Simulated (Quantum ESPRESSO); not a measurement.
# Angle-resolved view of monolayer Al2ZnS4, part 8 of 9

Aim: the bands that angle-resolved photoemission would see on monolayer Al2ZnS4, and the vacuum level.

Quantum ESPRESSO 7.5; DFT, PBEsol, plane waves, ultrasoft GBRV pseudopotentials, scalar-relativistic.

So far. Step 2 (The crystal that the slab is cut from): At this level the gap is 0.39 eV on the k-mesh of the self-consistent run, which can miss the band edges. Step 6 (Projected DOS and spectra): The DOS rests on a finite mesh, so a small value at the Fermi level is uncertain. At the Fermi level the DOS is 0.89 states/eV a cell, and on the broadened curves S 3p holds 40 % of the total there.

## (10) Constant-energy maps: self-consistent run

Analysers record intensity over the zone at fixed energy, so the same weights are taken on a square grid of wave vectors.

The input, scf.in:

```
&control
  calculation = 'scf'
  prefix = 'pes'
  outdir = './tmp'
  pseudo_dir = './pp'
  tprnfor = .true.
  tefield = .true.
  dipfield = .true.
/
&system
  ibrav = 0
  nat = 7
  ntyp = 3
  ecutwfc = 40.0
  ecutrho = 200.0
  occupations = 'smearing'
  nbnd = 34
  smearing = 'fd'
  degauss = 0.00147
  edir = 3
  emaxpos = 0.98
  eopreg = 0.04
  eamp = 0.0
/
&electrons
  conv_thr = 4.2e-08
  mixing_beta = 0.3
  electron_maxstep = 120
  mixing_mode = 'local-TF'
/
ATOMIC_SPECIES
S 32.0600 s_pbesol_v1.4.uspp.F.UPF
Al 26.9815 al_pbesol_v1.uspp.F.UPF
Zn 65.3800 zn_pbesol_v1.uspp.F.UPF
CELL_PARAMETERS angstrom
 3.696130290 0.000000000 0.000000000
 -1.848065140 3.200941230 0.000000000
 0.000000000 0.000000000 23.983768080
ATOMIC_POSITIONS crystal
S 0.000000020 0.000000190 0.684705740
Al 0.333333350 0.666666870 0.646956600
S 0.333333340 0.666666760 0.555295120
Al 0.666666690 0.333333550 0.496991750
S 0.000000030 0.000000210 0.452057970
Zn -0.000000020 -0.000000440 0.343793190
S 0.666666590 0.333332860 0.318992160
K_POINTS automatic
12 12 1 0 0 0
```

On the command line:

```console
> OMP_NUM_THREADS=1 mpirun -n 4 pw.x -nk 4 -in scf.in > scf.out
```

The program printed:

```text
[banner, memory and clock lines left out]
Program PWSCF v.7.5 starts

          URL

     Presently no symmetry can be used with electric field

     G-vector sticks info

     bravais-lattice index     =            0
     lattice parameter (alat)  =       6.9847  a.u.
     unit-cell volume          =    1914.8687 (a.u.)^3
     number of atoms/cell      =            7
     number of atomic types    =            3
     number of electrons       =        50.00
     number of Kohn-Sham states=           34
     kinetic-energy cutoff     =      40.0000  Ry
     charge density cutoff     =     200.0000  Ry
     scf convergence threshold =      4.2E-08
     mixing beta               =       0.3000
     number of iterations used =            8  local-TF  mixing
     Exchange-correlation= SLA  PW   PSX  PSC
                           (   1   4  10   8   0   0   0)

     celldm(1)=   6.984674  celldm(2)=   0.000000  celldm(3)=   0.000000
     celldm(4)=   0.000000  celldm(5)=   0.000000  celldm(6)=   0.000000

     crystal axes: (cart. coord. in units of alat)
               a(1) = (   1.000000   0.000000   0.000000 )
               a(2) = (  -0.500000   0.866025   0.000000 )
               a(3) = (   0.000000   0.000000   6.488886 )

     reciprocal axes: (cart. coord. in units 2 pi/alat)
               b(1) = (  1.000000  0.577351 -0.000000 )
               b(2) = (  0.000000  1.154701  0.000000 )
               b(3) = (  0.000000 -0.000000  0.154110 )

     PseudoPot. # 1 for S  read from file:
     ./pp/s_pbesol_v1.4.uspp.F.UPF
     Pseudo is Ultrasoft + core correction, Zval =  6.0
     Generated by new atomic code, or converted to UPF format
     Using radial grid of  907 points,  6 beta functions with:
                l(1) =   0
                l(2) =   0
                l(3) =   1
                l(4) =   1
                l(5) =   2
                l(6) =   2
     Q(r) pseudized with  8 coefficients,  rinner =    1.300   1.300   1.300
                                                       1.300   1.300

     PseudoPot. # 2 for Al read from file:
     ./pp/al_pbesol_v1.uspp.F.UPF
     Pseudo is Ultrasoft + core correction, Zval =  3.0
     Generated by new atomic code, or converted to UPF format
     Using radial grid of  893 points,  3 beta functions with:
                l(1) =   0
                l(2) =   1
                l(3) =   2
     Q(r) pseudized with  8 coefficients,  rinner =    0.900   0.900   0.900
                                                       0.900   0.900

     PseudoPot. # 3 for Zn read from file:
     ./pp/zn_pbesol_v1.uspp.F.UPF
     Pseudo is Ultrasoft, Zval = 20.0
     Generated by new atomic code, or converted to UPF format
     Using radial grid of  943 points,  6 beta functions with:
                l(1) =   0
                l(2) =   0
                l(3) =   1
                l(4) =   1
                l(5) =   2
                l(6) =   2
     Q(r) pseudized with  8 coefficients,  rinner =    1.100   1.100   1.100
                                                       1.100   1.100

     atomic species   valence    mass     pseudopotential
     S                 6.00    32.06000     S ( 1.00)
     Al                3.00    26.98150     Al( 1.00)
     Zn               20.00    65.38000     Zn( 1.00)

     No symmetry found

   Cartesian axes

     site n.     atom                  positions (alat units)
         1        S      tau(   1) = (  -0.0000001   0.0000002   4.4429775  )
         2        Al     tau(   2) = (  -0.0000001   0.5773502   4.1980276  )
         3        S      tau(   3) = (  -0.0000000   0.5773501   3.6032467  )
         4        Al     tau(   4) = (   0.4999999   0.2886752   3.2249228  )
         5        S      tau(   5) = (  -0.0000001   0.0000002   2.9333526  )
         6        Zn     tau(   6) = (   0.0000002  -0.0000004   2.2308348  )
         7        S      tau(   7) = (   0.5000002   0.2886746   2.0699038  )

     number of k points=    74  Fermi-Dirac smearing, width (Ry)=  0.0015
                       cart. coord. in units 2pi/alat
        k(    1) = (   0.0000000   0.0000000   0.0000000), wk =   0.0138889
        k(    2) = (   0.0000000   0.0962251   0.0000000), wk =   0.0277778
        k(    3) = (   0.0000000   0.1924502   0.0000000), wk =   0.0277778
        k(    4) = (   0.0000000   0.2886753   0.0000000), wk =   0.0277778
        k(    5) = (   0.0000000   0.3849004   0.0000000), wk =   0.0277778
        k(    6) = (   0.0000000   0.4811254   0.0000000), wk =   0.0277778
        k(    7) = (   0.0000000  -0.5773505   0.0000000), wk =   0.0138889
        k(    8) = (   0.0833333   0.0481125   0.0000000), wk =   0.0277778
        k(    9) = (   0.0833333   0.1443376   0.0000000), wk =   0.0277778
        k(   10) = (   0.0833333   0.2405627   0.0000000), wk =   0.0277778
        k(   11) = (   0.0833333   0.3367878   0.0000000), wk =   0.0277778
        k(   12) = (   0.0833333   0.4330129   0.0000000), wk =   0.0277778
        k(   13) = (   0.0833333   0.5292380   0.0000000), wk =   0.0277778
        k(   14) = (   0.0833333  -0.5292380   0.0000000), wk =   0.0277778
        k(   15) = (   0.0833333  -0.4330129   0.0000000), wk =   0.0277778
        k(   16) = (   0.0833333  -0.3367878   0.0000000), wk =   0.0277778
[...]
k(   67) = (   0.4166667   0.1443376   0.0000000), wk =   0.0277778
        k(   68) = (  -0.5000000  -0.2886753   0.0000000), wk =   0.0138889
        k(   69) = (  -0.5000000  -0.1924502   0.0000000), wk =   0.0277778
        k(   70) = (  -0.5000000  -0.0962251   0.0000000), wk =   0.0277778
        k(   71) = (  -0.5000000   0.0000000   0.0000000), wk =   0.0277778
        k(   72) = (  -0.5000000   0.0962251   0.0000000), wk =   0.0277778
        k(   73) = (  -0.5000000   0.1924502   0.0000000), wk =   0.0277778
        k(   74) = (  -0.5000000  -0.8660258   0.0000000), wk =   0.0138889

     Dense  grid:    91585 G-vectors     FFT dimensions: (  32,  32, 216)

     Smooth grid:    65409 G-vectors     FFT dimensions: (  30,  30, 192)

     Initial potential from superposition of free atoms

     starting charge      49.9950, renormalised to      50.0000

     negative rho (up, down):  4.086E-04 0.000E+00

     Adding external electric field

     Computed dipole along edir(3) :
        Dipole                0.0263 Ry au,          0.0669 Debye
        Dipole field          0.0002 Ry au,

        Potential amp.       -0.0150 Ry
        Total length         43.5098 bohr

     Starting wfcs are   37 randomized atomic wfcs

[...]
-6.8000  -5.6645  -5.6445  -5.1947  -5.0600  -5.0465  -4.3779  -4.0380
    -3.7341  -2.9204  -2.5683  -2.4866  -2.0549  -1.7519  -0.2888   0.5940
     0.9387   1.3232   2.6138   3.0031   3.2721   3.6385   3.8342   4.3779
     4.7504   4.8829

          k = 0.0000 0.1925 0.0000 (  8104 PWs)   bands (ev):

  -123.7686 -78.1169 -78.0827 -78.0826 -14.9922 -14.3038 -12.8233 -11.4729
    -6.7423  -5.6615  -5.5930  -5.2179  -5.1006  -5.0474  -4.8415  -4.4498
    -3.9446  -3.6466  -2.8312  -2.7164  -2.4752  -1.7114  -0.3857  -0.1700
     0.6177   1.8037   2.6183   3.0624   3.8682   4.0955   4.1196   4.5076
     5.1773   5.2550

          k = 0.0000 0.2887 0.0000 (  8158 PWs)   bands (ev):

  -123.7686 -78.1169 -78.0827 -78.0826 -14.7400 -14.0502 -12.7106 -11.2716
    -6.8181  -5.7137  -5.6348  -5.5214  -5.2222  -5.1653  -5.0454  -4.7821
    -4.1992  -4.1638  -3.1745  -3.0198  -2.6683  -1.7639  -1.3460  -0.0941
     0.2235   1.5611   2.2002   3.2264   4.1651   4.5910   4.6296   4.9845
     5.2894   5.6395

          k = 0.0000 0.3849 0.0000 (  8184 PWs)   bands (ev):

[...]
5.4947   6.1145

          k = 0.0000 0.4811 0.0000 (  8202 PWs)   bands (ev):

[...]
5.8092   6.2737

          k = 0.0000-0.5774 0.0000 (  8200 PWs)   bands (ev):

[...]
5.9710   6.4638

          k = 0.0833 0.0481 0.0000 (  8091 PWs)   bands (ev):

[...]
4.7504   4.8829

          k = 0.0833 0.1443 0.0000 (  8111 PWs)   bands (ev):

[...]
5.1164   5.1532

          k = 0.0833 0.2406 0.0000 (  8162 PWs)   bands (ev):

[...]
5.2938   5.4160

          k = 0.0833 0.3368 0.0000 (  8169 PWs)   bands (ev):

[...]
5.4613   5.7756

          k = 0.0833 0.4330 0.0000 (  8190 PWs)   bands (ev):

[...]
5.8124   6.1981

          k = 0.0833 0.5292 0.0000 (  8195 PWs)   bands (ev):

[...]
5.9894   6.5324

          k = 0.0833-0.5292 0.0000 (  8195 PWs)   bands (ev):

[...]
k = 0.0833-0.4330 0.0000 (  8190 PWs)   bands (ev):

[...]
k = 0.0833-0.3368 0.0000 (  8169 PWs)   bands (ev):

[...]
k = 0.0833-0.2406 0.0000 (  8162 PWs)   bands (ev):

[...]
k = 0.0833-0.1443 0.0000 (  8111 PWs)   bands (ev):

[...]
k = 0.0833-0.0481 0.0000 (  8091 PWs)   bands (ev):

[...]
k = 0.1667 0.0962 0.0000 (  8104 PWs)   bands (ev):

[...]
k = 0.1667 0.1925 0.0000 (  8162 PWs)   bands (ev):

[...]
k = 0.1667 0.2887 0.0000 (  8189 PWs)   bands (ev):

[...]
k = 0.1667 0.3849 0.0000 (  8197 PWs)   bands (ev):

[...]
k = 0.1667-0.4811 0.0000 (  8205 PWs)   bands (ev):

[...]
k = 0.1667-0.3849 0.0000 (  8197 PWs)   bands (ev):

[...]
k = 0.1667-0.2887 0.0000 (  8189 PWs)   bands (ev):

[...]
k = 0.1667-0.1925 0.0000 (  8162 PWs)   bands (ev):

[...]
k = 0.1667-0.0962 0.0000 (  8104 PWs)   bands (ev):

[...]
k = 0.1667-0.0000 0.0000 (  8111 PWs)   bands (ev):

[...]
k = 0.2500-0.4330 0.0000 (  8207 PWs)   bands (ev):

[...]
k = 0.2500-0.3368 0.0000 (  8197 PWs)   bands (ev):

[...]
k = 0.2500-0.2406 0.0000 (  8169 PWs)   bands (ev):

[...]
k = 0.3333-0.2887 0.0000 (  8190 PWs)   bands (ev):

[...]
k = 0.3333-0.1925 0.0000 (  8184 PWs)   bands (ev):

[...]
k = 0.3333-0.0962 0.0000 (  8169 PWs)   bands (ev):

[...]
k = 0.3333-0.0000 0.0000 (  8189 PWs)   bands (ev):

[...]
k = 0.4167 0.2406 0.0000 (  8202 PWs)   bands (ev):

[...]
k = 0.4167 0.3368 0.0000 (  8195 PWs)   bands (ev):

[...]
k = 0.4167 0.4330 0.0000 (  8203 PWs)   bands (ev):

[...]
k = 0.4167 0.5292 0.0000 (  8213 PWs)   bands (ev):

[...]
k = 0.4167 0.6255 0.0000 (  8213 PWs)   bands (ev):

[...]
k = 0.4167 0.7217 0.0000 (  8203 PWs)   bands (ev):

[...]
k = 0.4167-0.3368 0.0000 (  8195 PWs)   bands (ev):

[...]
k = 0.4167-0.2406 0.0000 (  8202 PWs)   bands (ev):

[...]
k = 0.4167-0.1443 0.0000 (  8190 PWs)   bands (ev):

[...]
k = 0.4167-0.0481 0.0000 (  8197 PWs)   bands (ev):

[...]
k = 0.4167 0.0481 0.0000 (  8197 PWs)   bands (ev):

[...]
k = 0.4167 0.1443 0.0000 (  8190 PWs)   bands (ev):

[...]
5.8124   6.1981

          k =-0.5000-0.2887 0.0000 (  8200 PWs)   bands (ev):

[...]
5.9710   6.4638

          k =-0.5000-0.1925 0.0000 (  8195 PWs)   bands (ev):

[...]
5.9894   6.5324

          k =-0.5000-0.0962 0.0000 (  8205 PWs)   bands (ev):

[...]
6.0712   6.2993

          k =-0.5000 0.0000 0.0000 (  8207 PWs)   bands (ev):

[...]
6.0880   6.2081

          k =-0.5000 0.0962 0.0000 (  8205 PWs)   bands (ev):

[...]
6.0712   6.2993

          k =-0.5000 0.1925 0.0000 (  8195 PWs)   bands (ev):

  -123.7686 -78.1169 -78.0828 -78.0827 -14.1012 -13.3946 -12.5607 -10.8170
    -7.7878  -6.8865  -5.6527  -5.4443  -5.3842  -5.0901  -5.0320  -4.9192
    -4.8174  -4.5059  -4.0829  -3.6426  -3.3249  -2.3076  -1.9311  -0.7242
     0.1571   1.1115   1.6659   2.5968   3.9398   4.5554   4.7545   5.5829
     5.9894   6.5324

          k =-0.5000-0.8660 0.0000 (  8200 PWs)   bands (ev):

  -123.7686 -78.1169 -78.0828 -78.0827 -14.0959 -13.3854 -12.5730 -10.8146
    -7.8756  -6.9606  -5.6953  -5.4565  -5.3818  -5.0622  -5.0178  -4.8248
    -4.6296  -4.5236  -3.9590  -3.6906  -3.3763  -2.1395  -1.9722  -0.4720
     0.1295   0.7729   1.3295   2.4540   3.8760   4.4734   4.7527   5.2527
     5.9710   6.4638

     the Fermi energy is     0.8945 ev

!    total energy              =    -571.06118526 Ry
     estimated scf accuracy    <          6.6E-09 Ry
     smearing contrib. (-TS)   =      -0.00011452 Ry
     internal energy E=F+TS    =    -571.06107074 Ry

     The total energy is F=E-TS. E is the sum of the following terms:
     one-electron contribution =   -2316.68123159 Ry
     hartree contribution      =    1164.92282131 Ry
     xc contribution           =     -83.75879705 Ry
     ewald contribution        =     664.45501087 Ry
     electric field correction =       0.00112572 Ry

     convergence has been achieved in  24 iterations

     negative rho (up, down):  4.048E-04 0.000E+00

     Forces acting on atoms (cartesian axes, Ry/au):

     atom    1 type  1   force =    -0.00000043    0.00000013    0.00377390
     atom    2 type  2   force =    -0.00000025    0.00000037    0.00025952
     atom    3 type  1   force =    -0.00000032    0.00000034    0.00211017
     atom    4 type  2   force =    -0.00000025    0.00000017   -0.00089228
     atom    5 type  1   force =    -0.00000029    0.00000015   -0.00102393
     atom    6 type  3   force =     0.00000183   -0.00000136   -0.00286962
     atom    7 type  1   force =    -0.00000029    0.00000020   -0.00135776

     Total force =     0.005539     Total SCF correction =     0.000343

     XML data file, charge density, pseudopotentials, collected wavefunctions

                                        0.00s GPU  (    1846 calls)
[key lines of the parts left out:]
Dipole field          0.0027 Ry au,
```

Wall time 3.4 min (4 MPI ranks of Arm Neoverse V2, shared host); 14 min of CPU time.

(Part 8 of 9 ends here.)

[Logs are printed without paths, hosts, clocks, repeated set-up lines and the standing remarks that a program may print on its own settings, such as how far it seeks lower states.]

[Hosts, paths, dates, database ids (printed as entryN), source tags and the programs' standing remarks are cut or masked in the printed files.]

[Maps of the electrostatic potential energy from the unnamed code leave out the sawtooth potential of an applied field or a dipole correction, so their vacuum need not be flat; work functions include it.]
